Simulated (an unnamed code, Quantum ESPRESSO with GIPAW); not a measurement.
# Working through the 17O shielding tensor of KNaSO4

A GIPAW calculation (PBEsol, plane-wave PAW, Quantum ESPRESSO with GIPAW in a patched development version; no macroscopic shape term) gives this shielding tensor, in ppm and Cartesian axes, for one O site of KNaSO4 (atom 8; non-bridging on S; 6 neighbours; site symmetry m):

```
    106.92      -43.41      -33.19
    -43.41       56.80       19.16
    -37.54       21.67       45.41
```

The cell is the P-3m1 form of a database entry, atoms relaxed, static and at 0 K.

**Task.** Find the isotropic shielding, the principal values, span and skew, and the reduced anisotropy and asymmetry.

1. The isotropic value is a third of the trace: (106.92 + 56.80 + 45.41) / 3 = 69.7 ppm.

2. Line positions depend to first order on the symmetric part alone, (σ + σᵀ)/2. The antisymmetric part, at most 2.2 ppm here, drops out. Less the isotropic value, the symmetric part is

```
     37.21      -43.41      -35.36
    -43.41      -12.91       20.42
    -35.36       20.42      -24.30
```

3. For this traceless matrix D, let p = tr(D²)/6 = 1541 and q = det(D)/2 = 60393. With φ = arccos(q / p^(3/2)) / 3 = 1.07°, the eigenvalues are 2√p cos(φ + 120°·m): 78.5, -38.0 and -40.5. So σ11 = 29.2, σ22 = 31.7 and σ33 = 148.2 ppm.

4. Span Ω = σ33 − σ11 = 119.0 ppm. Skew κ = 3(σ_iso − σ22)/Ω = 0.96.

5. In the Haeberlen order, zz is the value farthest from σ_iso (148.2), yy the nearest (31.7). The reduced anisotropy is σ_zz − σ_iso = 78.5 ppm and η = (σ_yy − σ_xx)/(σ_zz − σ_iso) = 0.03.

6. From the shielding alone, a static powder pattern of a rigid site is 119.0 ppm wide, with its peak 116.5 ppm from the most shielded edge; the quadrupolar coupling of this nucleus reshapes it and can swamp it.

Measured cost of this study's runs, whether or not they are used above (PBEsol, KNaSO4, 14 atoms, k-mesh 3×3×2, cutoff 75 Ry), all on 4 MPI ranks of Arm Neoverse V1, shared host:

| program | run | wall time |
| --- | --- | --- |
| Quantum ESPRESSO's pw.x | SCF | 3.4 min |
| Quantum ESPRESSO's gipaw.x | NMR shieldings | 23 min |

Each time is that of one step. Some steps read the files of earlier runs, which need not all be listed here.

[Banner, clock, file and message-heading lines were taken out of the pw.x and gipaw.x logs.]

[Logs are printed without paths, hosts, clocks, repeated set-up lines and the standing remarks that a program may print on its own settings, such as how far it seeks lower states.]

[Hosts, paths, dates, database ids (printed as entryN), source tags and the programs' standing remarks are cut or masked in the printed files.]

[This study's Quantum ESPRESSO runs used a patched development version (8.0dev).]
